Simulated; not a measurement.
# Charge state +1 of O_i (4-fold void) in TiO2 (Pbcn), part 2 of 2

How does the lattice of TiO2 (Pbcn) respond to O_i (4-fold void) at charge +1, and which states lie at the filling edge? The model is a cell of 96 host atoms with 1 O put in.

Plane-wave PAW DFT, r2SCAN; relaxation and single points of a defect supercell at fixed charge in a uniform background.

So far: The starting structure; Relaxing the atoms, r2SCAN.

### 2. Relaxing the atoms, r2SCAN (continued)

Level of this step: plane-wave PAW DFT, r2SCAN; relaxation of all atoms of a defect supercell at fixed charge in a uniform background; PAW set soft_1.

Relaxation path:

```
step  energy less that of the first step (eV)  largest force component (eV/Å)
   1                                   0.0000                          5.7633
   2                                  -3.1690                          2.7811
   3                                  -4.1651                          1.8403
   4                                  -4.7822                          1.3031
   5                                  -5.2296                          2.1841
   6                                  -5.5331                          0.5686
   7                                  -5.6540                          0.4002
   8                                  -5.7906                          0.4509
   9                                  -5.8174                          0.4591
  10                                  -5.7495                          0.9098
  11                                  -5.8594                          0.3096
  12                                  -5.8963                          0.2291
  13                                  -5.9624                          0.5447
  14                                  -5.9789                          1.1532
  15                                  -6.1117                          0.4048
  16                                  -6.1453                          0.5505
  17                                  -6.1658                          0.0981
  18                                  -6.1643                          0.2566
  19                                  -6.1705                          0.0914
  20                                  -6.1709                          0.0154
  21                                  -6.1709                          0.0154
```

Relaxation steps 10, 18 were tried and not accepted.

The atoms that moved most (Å, from the sites as typed, ahead of the random displacement, the mean shift of all atoms taken out):

```
atom      dx      dy      dz  length
 O97   0.382   0.837  -1.002   1.360
  O9   0.489   0.464   0.396   0.782
 Ti3  -0.182  -0.042  -0.239   0.303
Ti52   0.175  -0.206   0.089   0.285
 Ti1  -0.095   0.165   0.054   0.198
 O31   0.074  -0.162   0.023   0.179
Ti16  -0.098  -0.090  -0.076   0.154
 O60   0.126  -0.060   0.032   0.143
```

The largest force component ends at 0.0154 eV/Å, within the tolerance of 0.02 eV/Å. The energy fell by 6.17 eV, counted from the randomly displaced start.

Neighbours of O97 at the end:

```
atom  distance (Å)
  O9         1.310
Ti52         1.985
 Ti3         2.069
 O31         2.369
 O10         2.507
 O11         2.520
 O58         2.623
 O12         2.675
```

Among the atoms that came to bonding distance: O9–O97 1.31 Å (from 1.73).

### 3. Single point on the relaxed structure

The relaxed structure is kept and the sampling changed to a 2×2×2 shifted mesh. This run also reports how far each state near the gap is spread, and the spin density at the nuclei.

The sampling is now a 2×2×2 shifted mesh.

Input file qp1_M1.point/input.yaml:

```yaml
crystal:
  checkpoint: "../qp1_M1.relax.run"
  host: checkpoint
total_charge: 1
basis:
  ecutwfc: 500
  xc_grid: 2
hamiltonian:
  xc: r2scan
  pseudopotentials: { kind: paw, paw: { folder: soft_1 } }
kpoints:
  mp_grid: { grid: [2, 2, 2], shift: [0.5, 0.5, 0.5] }
magnetization:
  spin_polarized: true
  initial_magnetization: 1
  spin_locking: { lock_magnetization: hard }
scf:
  occupations: { method: fermi_dirac, width: 0.01 }
  max_iter: 100
output:
  forces: true
  eigenvalues: true
  charged_corrections:
    epsilon: [8.12, 6.56, 7.66]
    static_epsilon: [96.87, 32.6, 88.33]
    defect_position: [0.312369, 0.062218, 0.378465]
  eigenstates: { localisation: true }
  populations: true
  efg: {}
checkpoint:
  read: "../qp1_M1.relax.run"
  write: "../qp1_M1.point.run"
  compress: false
  write_wavefunctions: false
  write_every: 100000
```

Launch:

```console
$ dft run input.yaml --threads 10 --pin off --max-ram 37683MiB --backend cuda --events-out ev --progress --plain --runs-dir out
```

Numbers of over 12 decimals in the logs are rounded to 6 here.

The program printed:

```text
[...]
crystal.checkpoint: the structure is that of <dir>, a `relax` run, at its step 21: its result, under r2scan at a charge of 1 e; 97 atoms read, 0 with a starting moment; crystal.structure_sha256 for this input is
[...]
GPU FFT provider: cuFFT
GPU libraries: cuBLAS 13.8.2, cuFFT 12.4.0, cuSOLVER 12.3.4
Crystal: 97 atoms, lattice volume = 981.528 Å³
Basis set: ecut = 500 eV, 24899 PW (Γ), exchange–correlation on 144×162×144 points (8 copies of the dense FFT grid, shifted against one another)
Bands: 484, of which v1, the nominal top of the filled ones, is band 387 counted from 1 (386 counted from 0)
Symmetry: 1 space group operations
[...]
k-points: 4 of 8 (time reversal used)
[...]
Stability of the state it starts from, as read at its close in the collinear treatment: not read, because the mixer in use, unlike msr1, does not test its closes by its own steps (another_mixer); its run was given moments
Starting moments: Σ|m| = 1 μB on 97 of 97 sites; this step starts from the density that it was given
[...]
GPU buffer pool allocated for 419904 grid points (all kernels)
[...]
SCF iter   7: F=-117255.046809 eV  HF=-117255.046809 eV  |F-HF|=1.88e-9  |Δ(HF+E_count)|=   1.22e-8  Δρ=1.22e-6 (↑1.22e-6 ↓1.22e-6)  dr2=3.66e-8  dr2_τ=4.92e-10  dr2_m=3.29e-10  M=1.000 μB ∫|m|=1.180 μB  ethr=1.29e-11  ⟨swp⟩=3.0  Hψ=9064  notcnv=0
SCF 1 converged in 7 iterations: F = -117255.046809 eV  dr2 = 3.66e-8
[...]
this state was not tested for a lower state beside it, because the mixer in use, unlike msr1, does not test its closes by its own steps (another_mixer; see scf.mixing.algorithm and scf.lower_state_search)
SCF converged after 7 iterations
Magnetization: 1.0000 μB (387.0000 up, 386.0000 down)
Absolute magnetization: 1.1820 μB (∫|ρ↑−ρ↓|, with the PAW one-centre terms)
[...]
Per-site moments (μB) at R_I (Å): [(-0.00321997, 0.737636), (-0.000157339, 0.771344), (-0.00295342, 0.741257), [... 94 left out ...]
Free energy (F): -117255.046809 eV
[...]
Internal energy: -117255.046809 eV  (E = F + TS)
E sigma→0 (E₀):  -117255.046809 eV
Fermi energy:    9.352358 (↑ 10.220626, ↓ 9.352017) eV
[...]
--- Forces (eV/Å), atoms counted from 1 ---
  atom   1  Ti    -0.00528153    -0.01017142     0.00598638
  atom   2  Ti     0.00560290    -0.00975167    -0.00637085
  [... 6 atoms left out ...]
  atom   9  O      0.00510577     0.00371518     0.00991449
  atom  10  O      0.00567708    -0.00215103     0.00522308
  [... 1 atom left out ...]
  atom  12  O      0.01825167    -0.00114575    -0.00726939
  [... 2 atoms left out ...]
  atom  15  Ti     0.00211211     0.01270374     0.00827925
  [... 7 atoms left out ...]
  atom  23  O     -0.00212735    -0.00147488    -0.00943557
  [... 1 atom left out ...]
  atom  25  Ti    -0.00578338    -0.01419641    -0.00342084
  [... 4 atoms left out ...]
  atom  30  O      0.01085036     0.00926456     0.00159416
  atom  31  O      0.00390388     0.01842621     0.00332800
  [... 20 atoms left out ...]
  atom  52  Ti     0.00590742    -0.00714547     0.01357684
  [... 44 atoms left out ...]
  atom  97  O      0.00600097     0.00496965    -0.01001263
  max |Σ_I F_I| component: 5.21e-3 eV/Å
--- PAW observables at the nuclei: V_zz in 10²¹ V/m², potentials from the cell's mean, atoms counted from 1 ---
  [... 16 lines on atoms farther from the defect left out ...]
  atom   9  O  V_zz =   +21.330877   η = 0.7385   by run symmetry: allowed
            electrostatic potential = -622.156899 V   contact ρ = 2162.195154 e/Å³   contact ρ_s (e/Å³): all electrons +0.591417, valence +1.429465
  atom  10  O  V_zz =    -2.930952   η = 0.7095   by run symmetry: allowed
[...]
atom  12  O  V_zz =    -2.749959   η = 0.7037   by run symmetry: allowed
[...]
atom  15  Ti V_zz =    +2.655485   η = 0.3675   by run symmetry: allowed
[...]
atom  23  O  V_zz =    -3.095556   η = 0.6449   by run symmetry: allowed
[...]
atom  25  Ti V_zz =    +3.083564   η = 0.9570   by run symmetry: allowed
[...]
atom  30  O  V_zz =    -2.954921   η = 0.5295   by run symmetry: allowed
[...]
atom  31  O  V_zz =    -3.304044   η = 0.4516   by run symmetry: allowed
[...]
atom  52  Ti V_zz =    -2.275762   η = 0.9123   by run symmetry: allowed
[...]
atom  97  O  V_zz =   +21.266878   η = 0.4408   by run symmetry: allowed
[...]
F Makov-Payne    = n/a  (the rows are of the electrons' constant alone; dft place-levels tells what screens the charge)
[...]
--- Band table (eV; the first three rows and the last of 8) ---
[...]
[... further k-points left out ...]
--- Löwdin populations: 97 sites ---
  site symbol       q [e]    m [muB]
     0     Ti     10.5204    -0.0096
     1     Ti     10.4955    -0.0004
  [... 6 atoms left out ...]
     8      O      6.1516     0.4619
     9      O      6.7001     0.0104
  [... 1 atom left out ...]
    11      O      6.7170     0.0011
  [... 2 atoms left out ...]
    14     Ti     10.4912    -0.0007
  [... 7 atoms left out ...]
    22      O      6.7117     0.0023
  [... 1 atom left out ...]
    24     Ti     10.5039    -0.0009
  [... 4 atoms left out ...]
    29      O      6.7072     0.0000
    30      O      6.6828     0.0032
  [... 20 atoms left out ...]
    51     Ti     10.5564    -0.0244
  [... 44 atoms left out ...]
    96      O      6.1675     0.3774
  spilling = 0.003212 (of n_electrons = 773.000000)
```

Wall time 19 s (1 × NVIDIA H100 80GB HBM3 with 10 threads of AMD EPYC 7R13 (Zen 3), shared host); peak memory 3.7 GiB; 2.2 min of CPU time.

Under r2SCAN at a 2×2×2 shifted mesh the largest force component on this structure is 0.02 eV/Å.

States next to the filling edge at the first k-point, on the run's own zero (eigenstates.tsv). The participation number counts the atoms that a state is spread over, of 97; bands count from 0.

```
spin  band  energy (eV)  occupation  participation  largest share on  share
down   380        8.447        1.00           43.5               O95   0.05
down   381        8.467        1.00           42.7               O33   0.05
down   382        8.480        1.00           45.7                O5   0.05
down   383        8.507        1.00           42.7               O17   0.07
down   384        8.574        1.00           55.8               O22   0.04
down   385        8.671        1.00           16.7                O9   0.12
down   386       10.035        0.00            3.9                O9   0.38
down   387       11.817        0.00           34.5              Ti73   0.07
down   388       11.832        0.00           36.3               Ti4   0.06
down   389       11.847        0.00           37.0              Ti37   0.05
down   390       11.880        0.00           37.0              Ti15   0.06
  up   381        8.449        1.00           53.3               O47   0.04
  up   382        8.466        1.00           42.3               O33   0.05
  up   383        8.475        1.00           52.0               O11   0.05
  up   384        8.530        1.00           40.9               O31   0.07
  up   385        8.576        1.00           24.5               O60   0.11
  up   386        8.647        1.00           20.4               O17   0.12
  up   387       11.817        0.00           33.2              Ti73   0.07
  up   388       11.831        0.00           35.0               Ti4   0.06
  up   389       11.847        0.00           37.2              Ti37   0.05
  up   390       11.878        0.00           36.7              Ti15   0.07
  up   391       11.893        0.00           39.1              Ti88   0.05
```

Under r2SCAN at the first k-point of a 2×2×2 shifted mesh, the highest filled state is spin down, spread over 17 of 97 atoms, and the lowest empty one, 1.36 eV above it, is spin down, spread over 4 of 97 atoms.

Löwdin populations of the atoms near the centre, and their excess over far atoms of the same element, which can also hold differences between inequivalent host sites (the log counts sites from 0):

```
atom  distance from the centre (Å)  electrons  excess
 O97                          1.36      6.168  -0.534
 O23                          1.74      6.712   0.011
 O31                          1.87      6.683  -0.018
Ti52                          1.88     10.556   0.058
  O9                          2.16      6.152  -0.549
 O12                          2.25      6.717   0.016
 O30                          2.35      6.707   0.006
 O10                          2.52      6.700  -0.001
```

The largest moments in the atoms' spheres: O9 0.31, O97 0.25, O17 0.06, O56 0.06, O11 0.02, Ti52 -0.01 μB.

Isotropic hyperfine couplings from the contact spin densities (Fermi contact term with core polarisation, no dipolar part), the largest:

```
atom  isotope  distance from the centre (Å)  contact spin density (e/Å³)  A (MHz)
  O9      17O                          2.16                        0.591    -53.1
 O97      17O                          1.36                        0.499    -44.8
 O17      17O                          3.26                        0.158    -14.2
 O56      17O                          4.32                        0.154    -13.8
 O11      17O                          3.39                       0.0552     -5.0
 O10      17O                          2.52                       0.0259     -2.3
Ti52     47Ti                          1.88                      -0.0414      1.6
 O60      17O                          3.45                     -0.00980      0.9
 O12      17O                          2.25                     -0.00909      0.8
  O5      17O                          4.24                     -0.00848      0.8
```

From the caveats of place-levels on the r2SCAN run of this state at a 2×2×2 shifted mesh, each cut to its opening words:

- charge +1 (1 μB): the far atoms show a dipole or second moment of the defect's charge, for which the correction takes or leaves out 0.057 eV: further moments aren't read, and [...]
- charge +1 (1 μB): its displacements don't fall off away from the defect: farther atoms stand 0.037 Å off the host's places
- charge +1 (1 μB): flagged: stability check not made

### 4. What came out

| Item | Value |
| --- | --- |
| charge | +1 |
| total moment | 1.00 μB, locked in the input |
| energy gained in the first finished relaxation of this state as set up | 6.17 eV, from the start as set up |
| largest displacement from the places given at the start | 1.36 Å |
| neighbours of O97 | O 1.31, Ti 1.99, Ti 2.07, O 2.37, O 2.51, O 2.52 Å |
| correction by place-levels, image charge and alignment (r2SCAN) | 0.16 eV |
| highest filled state at the first k-point | spin down, spread over 17 of 97 atoms |
| lowest empty state at the first k-point | 1.36 eV above it, spin down, spread over 4 of 97 atoms |
| largest moment in an atom's sphere | 0.31 μB on O9 |
| largest contact hyperfine coupling | -53 MHz (17O, O9) |

**Reading.** At charge +1 the cell relaxes by 6.17 eV from its start (a figure that depends in part on that start) in its first finished relaxation; after the last one (r2SCAN) atoms stand up to 1.36 Å from the places given at the start; at the first k-point the highest filled state is spread over 17 of 97 atoms and the lowest empty one lies 1.36 eV above it. place-levels (r2SCAN) holds charge +1 at 1 μB, and puts (+1/0) at 0.84 eV above the valence top, with a gap of 3.05 eV. The energy fell by 6.171 eV from the randomly displaced start; against the sites as typed, O97 ends farthest off, by 1.36 Å, once the mean shift is taken out. O97 ends 1.36 Å from where it was put, so the defect's name tells the start alone. Against a neutral run at the same places, place-levels reads the difference in charge as narrow (0.84 Å where it is widest against the cell, wide from 1.70 Å); the carrier so read can be that of either run. Keep in mind: r2SCAN makes the gap too small and tends to spread out bound carriers.

[Logs are printed without paths, hosts, clocks, repeated set-up lines and the standing remarks that a program may print on its own settings, such as how far it seeks lower states.]

[Hosts, paths, dates, database ids (printed as entryN), source tags and the programs' standing remarks are cut or masked in the printed files.]

[A defect's name tells the site on which it was built; relaxed atoms can leave that site.]

[For some hosts the program warned that the k-mesh of the response run may be too coarse for force constants and the static dielectric constant; such warnings are not shown here.]
